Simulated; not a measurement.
## P (Cmce, 4 atoms in the cell): in-plane stress against strain, fitted and tested on a withheld row

System: P (Cmce, 4 atoms in the cell), 4 P in the cell. From the study “P (Cmce, 4 atoms in the cell) under biaxial strain in the (001) plane, that of a and b”.

Method: DFT PBE+D3(BJ), scalar-relativistic, plane waves, PAW; PAW set soft_1. Settings shared by all rows: cutoff 420 eV. Only the zone centre was solved, so an instability at another wavevector cannot show here.

Stress is positive in compression; energies are extrapolated to zero smearing, and E0 is that at rest; imaginary frequencies occur in the series; the edges not held and the atoms are relaxed in each cell; all runs use 16×16×12 k points and Methfessel-Paxton smearing of 0.2 eV.

The table, with one value held back:

```csv
strain (%),in-plane stress (GPa)
-4,5.472
-3,3.967
-2,2.544
-1,1.215
0,0.001
1,-1.098
2,-2.092
3,?
4,-3.789
```

Q: Choose a law, fit it, and give the withheld in-plane stress (strain = 3 %).

**Law.** Hooke's law makes the stress proportional to the strain at first, and higher-order elasticity bends the line, so a cubic is fitted; stress is positive in compression. In symbols, σ = c0 + c1 x + c2 x² + c3 x³, x in %, with in-plane stress in GPa.

**Fit.** Least squares on 8 rows gives c0 = 0.0096819, c1 = -1.16051, c2 = 0.052258 and c3 = 1.5298e-4.

```csv
strain (%),computed,fit,computed − fit
-4,5.472,5.4781,-0.0061
-3,3.967,3.9574,0.0096
-2,2.544,2.5385,0.0055
-1,1.215,1.2223,-0.0073
0,0.001,0.0097,-0.0087
1,-1.098,-1.0984,0.0004
2,-2.092,-2.1011,0.0091
4,-3.789,-3.7864,-0.0026
```

The slope at zero strain gives a biaxial modulus of −100 c1 = 116 GPa in the (001) plane, that of a and b.

**Prediction.** At strain = 3 % the law predicts -2.9974 GPa. The computed value is -2.983 GPa, 0.0144 above the prediction (0.5 % of it). The row lies between fitted rows, so this is an interpolation. The miss is 2.1 times the rms residual of the fit, 0.0069.

Measured cost of this study's runs, whether or not they are used above (PBE+D3(BJ), P, 4 atoms, cutoff 420 eV), all on 8 threads of Arm Neoverse V1, shared host:

| run | k-mesh | runs | wall time |
| --- | --- | --- | --- |
| cell relaxation | 12×12×8 | 1 | 18 s |
| cell relaxation | 14×14×10 | 1 | 11 s |
| cell relaxation | 16×16×12 | 9 | 19 to 24 s each |
| DFPT phonons | 16×16×12 | 9 | 46 to 50 s each |

[Logs are printed without paths, hosts, clocks, repeated set-up lines and the standing remarks that a program may print on its own settings, such as how far it seeks lower states.]

[Hosts, paths, dates, database ids (printed as entryN), source tags and the programs' standing remarks are cut or masked in the printed files.]
